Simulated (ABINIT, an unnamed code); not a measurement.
GaAs (F-43m), treated twice.

```xyz
2
Lattice="0.0000 2.8269 2.8269 2.8269 0.0000 2.8269 2.8269 2.8269 0.0000" Properties=species:S:1:pos:R:3 pbc="T T T"
Ga    0.0000    0.0000    0.0000
As    1.4134    1.4134    1.4134
```

The cell and positions come from the Crystallography Open Database and are kept as given unless a step says otherwise.

The first (ABINIT, G0W0 on PBE, norm-conserving files, 4×4×4 mesh, 77 bands, screening to 141.5 eV, Godby-Needs plasmon pole) moved the gap on the mesh from 0.51 eV to 1.16 eV.

Question: What gap does the second give (ABINIT, G0W0 on PBE, norm-conserving files, 4×4×4 mesh, 77 bands, screening to 141.5 eV, Engel-Farid plasmon pole)?

1.08 eV, that is −0.08 eV from the first. These two treatments agree here; that need not hold for other pole counts or grids.

In the G0W0 run levels were corrected at 1 k point alone, so a gap called «on the mesh» is the least over those, and an edge elsewhere would be missed.

The 4×4×4 mesh is coarse for this cell, which bears on the long-range parts of exchange and screening.

Wall times in the study that this comes from, which may hold more runs than are used here (ABINIT, PBE, GaAs, 2 atoms, cutoff 45 Ha), all on 4 MPI ranks of Arm Neoverse V2, shared host:

| run | k-mesh | bands | screening cutoff | frequencies | runs | wall time |
| --- | --- | --- | --- | --- | --- | --- |
| SCF | 6×6×6 | – | – | – | 1 | 21 s |
| states at fixed density | 4×4×4 | 164 | – | – | 1 | 1.7 min |
| screening | 4×4×4 | 77 | 5.2 Ha | plasmon pole | 1 | 24 s |
| G0W0 self-energy | 4×4×4 | 77 | 5.2 Ha | plasmon pole | 2 | 3.7 to 4.4 s each |

Each time is that of one step. Some steps read the files of earlier runs, which need not all be listed here.

[Paths, hosts, dates, memory and timing lines, banners, echoed tables and standing remarks are left out of the program output.]

[Logs are printed without paths, hosts, clocks, repeated set-up lines and the standing remarks that a program may print on its own settings, such as how far it seeks lower states.]

[Runs of the session that timed out or met a known fault of the program may be left out.]

[Hosts, paths, dates, database ids (printed as entryN), source tags and the programs' standing remarks are cut or masked in the printed files.]

[G0W0 gaps are taken among the corrected bands and points alone; a level outside them can change the order at an edge.]

[Where the unnamed code stands beside ABINIT at settings called matched, ABINIT's density can come from a denser mesh and the files from another edition; pairs whose starting gaps differed by over 0.03 eV were left out, so agreement reads better than it is.]
